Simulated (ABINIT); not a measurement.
**Quasiparticle gap of AgCl (Pm-3m) in ABINIT**

Aim: the G0W0 gap of AgCl (Pm-3m) on LDA, step by step.

Method: LDA and many-body steps on it, plane waves, in ABINIT 10.8.3.

## (1) Starting point

It takes space group Pm-3m (No. 221, cubic). The conventional cell has a = 3.434 Å, b = 3.434 Å, c = 3.434 Å, α = 90.00°, β = 90.00°, γ = 90.00°. Nearest to Ag lie 8 Cl at 2.97 Å. Nearest to Cl lie 8 Ag at 2.97 Å. Farther neighbours and most contacts between anions are not listed.

The cell and positions are those that the Materials Project relaxed with its own functionals (PBE, PBE+U or r2SCAN), kept fixed. This is not the form that AgCl usually takes at ambient conditions.

## (2) Ground state

This step: ABINIT 10.8.3; DFT, LDA, plane waves, norm-conserving pseudopotentials.

The ground-state density comes first.

run.abi

```
acell 3*1.0 Angstrom
rprim 
  3.433973000000 0.000000000000 0.000000000000
  0.000000000000 3.433973000000 0.000000000000
  0.000000000000 0.000000000000 3.433973000000
ntypat 2
znucl 47 17
natom 2
typat 1 2
xred 
  0.000000000000 0.000000000000 0.000000000000
  0.500000000000 0.500000000000 0.500000000000
pp_dirpath "pseudos"
pseudos "Ag.upf, Cl.upf"
ecut 39
ngkpt 6 6 6
nshiftk 1
shiftk 0 0 0
kptopt 1
chksymbreak 0
nband 18
occopt 1
tolvrs 1e-10
nstep 60
prtwf 0
optforces 0
optstress 0
indata_prefix "in"
outdata_prefix "out"
tmpdata_prefix "tmp"
```

Started as:

```
$ OMP_NUM_THREADS=1 mpirun -n 4 abinit run.abi > log
```

Numbers of over 12 decimals in the logs are rounded to 6 here.

Output:

```text
.Version 10.8.3 of ABINIT. v10.8.2 released Aug 2026.

 Symmetries : space group Pm -3 m (#221); Bravais cP (primitive cubic)
================================================================================
 Values of the parameters that define the memory need of the present run
     intxc =       0    ionmov =       0      iscf =       7    lmnmax =       6
     lnmax =       6     mgfft =      40  mpssoang =       3    mqgrid =    3001
     natom =       2  nloc_mem =       1    nspden =       1   nspinor =       1
    nsppol =       1      nsym =      48    n1xccc =    2501    ntypat =       2
    occopt =       1   xclevel =       1
-    mband =          18        mffmem =           1         mkmem =           5
       mpw =        3200          nfft =       64000          nkpt =          20
================================================================================
  Rough estimation (10% accuracy) of disk space for files :
================================================================================

--------------------------------------------------------------------------------
------------- Echo of variables that govern the present computation ------------
--------------------------------------------------------------------------------
 -outvars: echo values of preprocessed input variables --------
            acell      1.8897261259E+00  1.8897261259E+00  1.8897261259E+00 Bohr

      chksymbreak           0
             ecut      3.90000000E+01 Hartree
-          fftalg         312

              ixc       -1012
              kpt      0.00000000E+00  0.00000000E+00  0.00000000E+00
                       1.66666667E-01  0.00000000E+00  0.00000000E+00
                       3.33333333E-01  0.00000000E+00  0.00000000E+00
                       5.00000000E-01  0.00000000E+00  0.00000000E+00
                       1.66666667E-01  1.66666667E-01  0.00000000E+00
                       3.33333333E-01  1.66666667E-01  0.00000000E+00
                       5.00000000E-01  1.66666667E-01  0.00000000E+00
                       3.33333333E-01  3.33333333E-01  0.00000000E+00
                       5.00000000E-01  3.33333333E-01  0.00000000E+00
   [... 9 further rows ...]
                       5.00000000E-01  5.00000000E-01  3.33333333E-01
                       5.00000000E-01  5.00000000E-01  5.00000000E-01
         kptrlatt        6    0    0      0    6    0      0    0    6
          kptrlen      3.89356110E+01
P           mkmem           5
            natom           2
            nband          18
            ngfft          40      40      40
             nkpt          20
            nstep          60
             nsym          48
           ntypat           2
              occ      2.000000  2.000000  2.000000  2.000000  2.000000  2.000000
                       2.000000  2.000000  2.000000  2.000000  2.000000  2.000000
                       2.000000  0.000000  0.000000  0.000000  0.000000  0.000000
        optforces           0
        optstress           0
            prtwf           0
            rprim      3.4339730000E+00  0.0000000000E+00  0.0000000000E+00
[...]
spgroup         221

           tolvrs      1.00000000E-10

             xred      0.0000000000E+00  0.0000000000E+00  0.0000000000E+00
[...]
znucl       47.00000   17.00000

================================================================================

 chkinp: Checking input parameters for consistency.

================================================================================
== DATASET  1 ==================================================================
-   mpi_nproc: 4, omp_nthreads: 1 (-1 if OMP is not activated)

--- !DatasetInfo
iteration_state: {dtset: 1, }
dimensions: {natom: 2, nkpt: 20, mband: 18, nsppol: 1, nspinor: 1, nspden: 1, mpw: 3200, }
cutoff_energies: {ecut:  39.0, pawecutdg:  -1.0, }
electrons: {nelect:   2.60000000E+01, charge:   0.00000000E+00, occopt:   1.00000000E+00, tsmear:   1.00000000E-02, }

 Real(R)+Recip(G) space primitive vectors, cartesian coordinates (Bohr,Bohr^-1):
 R(1)=  6.4892685  0.0000000  0.0000000  G(1)=  0.1541006  0.0000000  0.0000000
 R(2)=  0.0000000  6.4892685  0.0000000  G(2)=  0.0000000  0.1541006  0.0000000
 R(3)=  0.0000000  0.0000000  6.4892685  G(3)=  0.0000000  0.0000000  0.1541006
 Unit cell volume ucvol=  2.7326703E+02 bohr^3
 Angles (23,13,12)=  9.00000000E+01  9.00000000E+01  9.00000000E+01 degrees

 getcut: wavevector=  0.0000  0.0000  0.0000  ngfft=  40  40  40
         ecut(hartree)=     39.000   => boxcut(ratio)=   2.19264

--- Pseudopotential description ------------------------------------------------
- Ag Generated using ONCVPSP code by D. R. Hamann
- 47.00000  19.00000  180309                  znucl, zion, pspdat
12 -1012 2 -1 1484                            pspcod,pspxc,lmax,lloc,mmax
     nproj     2     2     2
  pspatm : epsatm=   27.75151743
         --- l  ekb(1:nproj) -->
[...]
pspatm: atomic psp has been read  and splines computed

- Cl Generated using ONCVPSP code by D. R. Hamann
- 17.00000   7.00000  180309                  znucl, zion, pspdat
12 -1012 2 -1 1016                            pspcod,pspxc,lmax,lloc,mmax
     nproj     2     2     2
  pspatm : epsatm=    8.88507506
         --- l  ekb(1:nproj) -->
[...]
2   -2.920207   -0.831515
 pspatm: atomic psp has been read  and splines computed

   9.52551405E+02                                ecore*ucvol(ha*bohr**3)
--------------------------------------------------------------------------------

_setup2: Arith. and geom. avg. npw (full set) are    3180.319    3180.308

================================================================================

--- !BeginCycle
iteration_state: {dtset: 1, }
solver: {iscf: 7, nstep: 60, nline: 4, wfoptalg: 0, }
tolerances: {tolvrs: 1.00E-10, }

     iter   Etot(hartree)      deltaE(h)  residm     vres2
 ETOT  1  -171.24641401052    -1.712E+02 1.641E-01 1.304E+02
 ETOT  2  -171.39524715183    -1.488E-01 4.577E-03 1.900E+01
 ETOT  3  -171.39802623190    -2.779E-03 6.507E-04 5.932E-01
 ETOT  4  -171.39805001805    -2.379E-05 3.490E-04 2.089E-01
 ETOT  5  -171.39810760690    -5.759E-05 8.060E-05 1.037E-03
 ETOT  6  -171.39810790868    -3.018E-07 4.111E-05 2.289E-05
 ETOT  7  -171.39810791571    -7.025E-09 1.614E-05 1.027E-07
 ETOT  8  -171.39810791574    -3.556E-11 1.038E-05 1.852E-09
 ETOT  9  -171.39810791574     2.188E-12 6.998E-06 3.845E-12

 At SCF step    9       vres2   =  3.85E-12 < tolvrs=  1.00E-10 =>converged.

--- !ResultsGS
iteration_state: {dtset: 1, }
comment   : Summary of ground state results
lattice_vectors:
- [  6.4892685,   0.0000000,   0.0000000, ]
- [  0.0000000,   6.4892685,   0.0000000, ]
- [  0.0000000,   0.0000000,   6.4892685, ]
lattice_lengths: [   6.48927,    6.48927,    6.48927, ]
lattice_angles: [ 90.000,  90.000,  90.000, ] # degrees, (23, 13, 12)
lattice_volume:   2.7326703E+02
convergence: {deltae:  2.188E-12, res2:  3.845E-12, residm:  6.998E-06, diffor:  0.000E+00, }
etotal    :  -1.71398108E+02
entropy   :   0.00000000E+00
fermie    :   1.65894675E-01
cartesian_stress_tensor: null
pressure_GPa: null
xred      :
- [  0.0000E+00,   0.0000E+00,   0.0000E+00, Ag]
- [  5.0000E-01,   5.0000E-01,   5.0000E-01, Cl]
cartesian_forces: null
force_length_stats: {min: null, max: null, mean: null, }

 Integrated electronic density in atomic spheres:
 ------------------------------------------------
 Atom  Sphere_radius  Integrated_density
    1        2.00000         16.33034650
    2        2.00000          4.96990312
================================================================================

 ----iterations are completed or convergence reached----

 Mean square residual over all n,k,spin=   24.812E-09; max=  69.979E-07
 reduced coordinates (array xred) for    2 atoms
       0.000000000000      0.000000000000      0.000000000000
       0.500000000000      0.500000000000      0.500000000000
 rms dE/dt=  0.0000E+00; max dE/dt=  0.0000E+00; dE/dt below (all hartree)
    1       0.000000000000      0.000000000000      0.000000000000
    2       0.000000000000      0.000000000000      0.000000000000

 cartesian coordinates (angstrom) at end:
    1      0.000000     0.000000     0.000000
    2      1.716986     1.716986     1.716986
 length scales=  1.889726125908  1.889726125908  1.889726125908 bohr
              =  1.000000000000  1.000000000000  1.000000000000 angstroms
 prteigrs : about to open file out_EIG
 Fermi (or HOMO) energy (hartree) =   0.16589   Average Vxc (hartree)=  -0.40974
 Eigenvalues (hartree) for nkpt=  20  k points:
 kpt#   1, nband= 18, wtk=  0.00463, kpt=  0.0000  0.0000  0.0000 (reduced coord)
  -3.12359   -1.78529   -1.78529   -1.78529   -0.36749    0.06254    0.06254    0.09791
   0.09791    0.09791    0.11025    0.11025    0.11025    0.17593    0.50299    0.50299
   0.65603    0.65603
 prteigrs : prtvol=0 or 1, do not print more k-points.

--- !EnergyTerms
iteration_state     : {dtset: 1, }
comment             : Components of total free energy in Hartree
kinetic             :  5.87074057535134E+01
hartree             :  4.83131913912511E+01
xc                  : -2.74551242514876E+01
Ewald energy        : -1.06067959427003E+02
psp_core            :  3.48578977212066E+00
local_psp           : -1.48207366713689E+02
non_local_psp       : -1.74044440446018E-01
total_energy        : -1.71398107915740E+02
total_energy_eV     : -4.66398011632553E+03
band_energy         : -1.63105656619984E+01

== END DATASET(S) ==============================================================
================================================================================

 -outvars: echo values of variables after computation  --------
           etotal     -1.7139810792E+02
            nband          18
             nkpt          20
          spgroup         221
 [... the other variables as echoed above ...]

 Calculation completed.
```

Elapsed: 8.9 s, on 4 MPI ranks of Arm Neoverse V2, shared host; peak memory 0.29 GiB; 35 s of CPU time.

This step gave:

| Item | Value |
| --- | --- |
| total energy | -4663.9801 eV |
| gap | 0.2732 eV |
| k of the valence top | 0.5, 0, 0 |
| k of the conduction bottom | 0, 0, 0 |
| least direct gap | 1.787 eV |

The gap is indirect, with the least direct gap 1.51 eV higher.

## (3) Bands along the symmetry lines

The cheap functional maps the bands first; the places of the edges decide which points the dearer methods must see.

run.abi

```
acell 3*1.0 Angstrom
rprim 
  3.433973000000 0.000000000000 0.000000000000
  0.000000000000 3.433973000000 0.000000000000
  0.000000000000 0.000000000000 3.433973000000
ntypat 2
znucl 47 17
natom 2
typat 1 2
xred 
  0.000000000000 0.000000000000 0.000000000000
  0.500000000000 0.500000000000 0.500000000000
pp_dirpath "pseudos"
pseudos "Ag.upf, Cl.upf"
ecut 39
iscf -2
irdden 1
kptopt 0
nkpt 50
kpt 
  0.00000000 0.00000000 0.00000000
  0.00000000 0.06250000 0.00000000
  0.00000000 0.12500000 0.00000000
  0.00000000 0.18750000 0.00000000
  0.00000000 0.25000000 0.00000000
  0.00000000 0.31250000 0.00000000
  0.00000000 0.37500000 0.00000000
  0.00000000 0.43750000 0.00000000
  0.00000000 0.50000000 0.00000000
  0.06250000 0.50000000 0.00000000
  0.12500000 0.50000000 0.00000000
  0.18750000 0.50000000 0.00000000
  0.25000000 0.50000000 0.00000000
  0.31250000 0.50000000 0.00000000
  0.37500000 0.50000000 0.00000000
  0.43750000 0.50000000 0.00000000
  0.50000000 0.50000000 0.00000000
  0.43750000 0.43750000 0.00000000
  0.37500000 0.37500000 0.00000000
  0.31250000 0.31250000 0.00000000
  0.25000000 0.25000000 0.00000000
  0.18750000 0.18750000 0.00000000
  0.12500000 0.12500000 0.00000000
  0.06250000 0.06250000 0.00000000
  0.00000000 0.00000000 0.00000000
  0.06250000 0.06250000 0.06250000
  0.12500000 0.12500000 0.12500000
  0.18750000 0.18750000 0.18750000
  0.25000000 0.25000000 0.25000000
  0.31250000 0.31250000 0.31250000
  0.37500000 0.37500000 0.37500000
  0.43750000 0.43750000 0.43750000
  0.50000000 0.50000000 0.50000000
  0.43750000 0.50000000 0.43750000
  0.37500000 0.50000000 0.37500000
  0.31250000 0.50000000 0.31250000
  0.25000000 0.50000000 0.25000000
  0.18750000 0.50000000 0.18750000
  0.12500000 0.50000000 0.12500000
  0.06250000 0.50000000 0.06250000
  0.00000000 0.50000000 0.00000000
  0.50000000 0.50000000 0.50000000
  0.50000000 0.50000000 0.43750000
  0.50000000 0.50000000 0.37500000
  0.50000000 0.50000000 0.31250000
  0.50000000 0.50000000 0.25000000
  0.50000000 0.50000000 0.18750000
  0.50000000 0.50000000 0.12500000
  0.50000000 0.50000000 0.06250000
  0.50000000 0.50000000 0.00000000
istwfk *1
nband 20
nbdbuf 2
tolwfr 1e-08
nstep 40
prtwf 0
prtvol 0
indata_prefix "in"
outdata_prefix "out"
tmpdata_prefix "tmp"
```

Output:

```text
.Version 10.8.3 of ABINIT. v10.8.2 released Aug 2026.

 Symmetries : space group Pm -3 m (#221); Bravais cP (primitive cubic)
[... echo of the input left out ...]
== DATASET  1 ==================================================================
-   mpi_nproc: 4, omp_nthreads: 1 (-1 if OMP is not activated)

--- !DatasetInfo
iteration_state: {dtset: 1, }
dimensions: {natom: 2, nkpt: 50, mband: 20, nsppol: 1, nspinor: 1, nspden: 1, mpw: 3202, }
cutoff_energies: {ecut:  39.0, pawecutdg:  -1.0, }
electrons: {nelect:   2.60000000E+01, charge:   0.00000000E+00, occopt:   1.00000000E+00, tsmear:   1.00000000E-02, }

 Real(R)+Recip(G) space primitive vectors, cartesian coordinates (Bohr,Bohr^-1):
 R(1)=  6.4892685  0.0000000  0.0000000  G(1)=  0.1541006  0.0000000  0.0000000
 R(2)=  0.0000000  6.4892685  0.0000000  G(2)=  0.0000000  0.1541006  0.0000000
 R(3)=  0.0000000  0.0000000  6.4892685  G(3)=  0.0000000  0.0000000  0.1541006
 Unit cell volume ucvol=  2.7326703E+02 bohr^3
 Angles (23,13,12)=  9.00000000E+01  9.00000000E+01  9.00000000E+01 degrees

 getcut: wavevector=  0.0000  0.0000  0.0000  ngfft=  40  40  40
         ecut(hartree)=     39.000   => boxcut(ratio)=   2.19264

--- Pseudopotential description ------------------------------------------------
- Ag Generated using ONCVPSP code by D. R. Hamann
- 47.00000  19.00000  180309                  znucl, zion, pspdat
12 -1012 2 -1 1484                            pspcod,pspxc,lmax,lloc,mmax
     nproj     2     2     2
  pspatm : epsatm=   27.75151743
         --- l  ekb(1:nproj) -->
             0    9.563916   -0.377404
             1    3.385278   -0.142579
             2   -1.707172   -0.417657
 pspatm: atomic psp has been read  and splines computed

- Cl Generated using ONCVPSP code by D. R. Hamann
- 17.00000   7.00000  180309                  znucl, zion, pspdat
12 -1012 2 -1 1016                            pspcod,pspxc,lmax,lloc,mmax
     nproj     2     2     2
  pspatm : epsatm=    8.88507506
         --- l  ekb(1:nproj) -->
[...]
pspatm: atomic psp has been read  and splines computed

--------------------------------------------------------------------------------

================================================================================
 prteigrs : about to open file out_EIG
 Non-SCF case, kpt    1 (  0.00000  0.00000  0.00000), residuals and eigenvalues=
  8.73E-09  1.36E-09  1.45E-09  3.43E-09  6.04E-09  3.52E-09  4.82E-09  2.31E-09
  2.38E-09  5.95E-09  1.64E-09  4.50E-09  6.01E-09  6.63E-09  4.25E-09  7.33E-09
  2.32E-09  4.03E-09  1.17E-08  4.82E-09
 -3.1236E+00 -1.7853E+00 -1.7853E+00 -1.7853E+00 -3.6749E-01  6.2544E-02
  6.2544E-02  9.7912E-02  9.7912E-02  9.7912E-02  1.1025E-01  1.1025E-01
  1.1025E-01  1.7593E-01  5.0299E-01  5.0299E-01  6.5603E-01  6.5603E-01
  6.5603E-01  7.4541E-01
 Non-SCF case, kpt    2 (  0.00000  0.06250  0.00000), residuals and eigenvalues=
[...]
6.5100E-01  7.4781E-01
 Non-SCF case, kpt    3 (  0.00000  0.12500  0.00000), residuals and eigenvalues=
[...]
6.01E-09  9.58E-09  8.94E-09  4.38E-04
[...]
6.4191E-01  7.4484E-01
[...]
Non-SCF case, kpt   49 (  0.50000  0.50000  0.06250), residuals and eigenvalues=
[...]
6.6453E-01  6.8810E-01
 Non-SCF case, kpt   50 (  0.50000  0.50000  0.00000), residuals and eigenvalues=
[...]
3.2347E-02  7.0944E-02  8.6082E-02  8.7102E-02  8.7102E-02  1.0925E-01
  1.3401E-01  2.5852E-01  4.8446E-01  4.8446E-01  5.4569E-01  6.5585E-01
  6.5585E-01  7.1368E-01

--- !ResultsGS
iteration_state: {dtset: 1, }
comment   : Summary of ground state results
lattice_vectors:
- [  6.4892685,   0.0000000,   0.0000000, ]
- [  0.0000000,   6.4892685,   0.0000000, ]
- [  0.0000000,   0.0000000,   6.4892685, ]
lattice_lengths: [   6.48927,    6.48927,    6.48927, ]
lattice_angles: [ 90.000,  90.000,  90.000, ] # degrees, (23, 13, 12)
lattice_volume:   2.7326703E+02
convergence: {deltae:  0.000E+00, res2:  0.000E+00, residm:  9.978E-09, diffor:  0.000E+00, }
etotal    :  -1.71398108E+02
entropy   :   0.00000000E+00
fermie    :   1.65894675E-01
cartesian_stress_tensor: null
pressure_GPa: null
xred      :
- [  0.0000E+00,   0.0000E+00,   0.0000E+00, Ag]
- [  5.0000E-01,   5.0000E-01,   5.0000E-01, Cl]
cartesian_forces: null
force_length_stats: {min: null, max: null, mean: null, }

 Integrated electronic density in atomic spheres:
 ------------------------------------------------
 Atom  Sphere_radius  Integrated_density
[...]
================================================================================

 ----iterations are completed or convergence reached----

 Mean square residual over all n,k,spin=   51.384E-10; max=  99.780E-10
 reduced coordinates (array xred) for    2 atoms
       0.000000000000      0.000000000000      0.000000000000
       0.500000000000      0.500000000000      0.500000000000

 cartesian coordinates (angstrom) at end:
[...]
length scales=  1.889726125908  1.889726125908  1.889726125908 bohr
              =  1.000000000000  1.000000000000  1.000000000000 angstroms
 prteigrs : about to open file out_EIG
 Eigenvalues (hartree) for nkpt=  50  k points:
 kpt#   1, nband= 20, wtk=  1.00000, kpt=  0.0000  0.0000  0.0000 (reduced coord)
[...]
kpt#   2, nband= 20, wtk=  1.00000, kpt=  0.0000  0.0625  0.0000 (reduced coord)
[...]
kpt#   3, nband= 20, wtk=  1.00000, kpt=  0.0000  0.1250  0.0000 (reduced coord)
[...]
kpt#  49, nband= 20, wtk=  1.00000, kpt=  0.5000  0.5000  0.0625 (reduced coord)
[...]
0.55160    0.66453    0.66453    0.68810
 kpt#  50, nband= 20, wtk=  1.00000, kpt=  0.5000  0.5000  0.0000 (reduced coord)
  -3.12356   -1.78562   -1.78562   -1.78524   -0.33844    0.03235    0.03235    0.07094
   0.08608    0.08710    0.08710    0.10925    0.13401    0.25852    0.48446    0.48446
   0.54569    0.65585    0.65585    0.71368

== END DATASET(S) ==============================================================
================================================================================

 -outvars: echo values of variables after computation  --------
            nband          20
             nkpt          50
          spgroup         221
 [... the other variables as echoed above ...]

 Calculation completed.
```

It took 11 s on 4 MPI ranks; peak memory 0.29 GiB; 45 s of CPU time.

Numbers from this step:

```
gap                        : 0.2732 eV
k of the valence top       : 0, 0.5, 0
k of the conduction bottom : 0, 0, 0
least direct gap           : 1.787 eV
```

The gap is 0.273 eV, as in the run before at this level.

The electronic bands at the labelled points (eV, zero at the top of the highest filled band):

```tsv
point	band 10	band 11	band 12	band 13	band 14	band 15	band 16	band 17
Γ	-1.85	-1.51	-1.51	-1.51	0.27	9.17	9.17	13.34
halfway	-1.94	-1.82	-0.57	-0.57	2.25	8.36	9.16	11.08
X	-1.80	-1.47	0.00	0.00	4.62	5.28	9.14	9.69
halfway	-1.98	-1.52	-1.39	-0.35	3.79	6.51	9.24	10.50
M	-2.14	-2.14	-1.54	-0.87	2.52	8.67	8.67	10.33
halfway	-2.00	-1.66	-1.57	-0.42	3.49	7.51	9.28	10.58
Γ	-1.85	-1.51	-1.51	-1.51	0.27	9.17	9.17	13.34
halfway	-2.19	-1.98	-0.80	-0.80	3.68	8.04	8.04	9.99
R	-1.52	-0.19	-0.19	-0.19	4.51	4.51	4.51	6.39
halfway	-2.01	-1.90	-1.34	-0.16	3.79	6.66	6.74	11.96
X	-1.80	-1.47	0.00	0.00	4.62	5.28	9.14	9.69
jump to R	-1.52	-0.19	-0.19	-0.19	4.51	4.51	4.51	6.39
halfway	-1.53	-1.20	-1.20	-0.38	3.03	6.34	6.34	10.12
M	-2.14	-2.14	-1.54	-0.87	2.52	8.67	8.67	10.33
```

(Part 1 of 2 ends here.)

[Paths, hosts, dates, memory and timing lines, banners, echoed tables and standing remarks are left out of the program output.]

[Logs are printed without paths, hosts, clocks, repeated set-up lines and the standing remarks that a program may print on its own settings, such as how far it seeks lower states.]

[Runs of the session that timed out or met a known fault of the program may be left out.]

[Hosts, paths, dates, database ids (printed as entryN), source tags and the programs' standing remarks are cut or masked in the printed files.]

[G0W0 gaps are taken among the corrected bands and points alone; a level outside them can change the order at an edge.]

[Where the unnamed code stands beside ABINIT at settings called matched, ABINIT's density can come from a denser mesh and the files from another edition; pairs whose starting gaps differed by over 0.03 eV were left out, so agreement reads better than it is.]
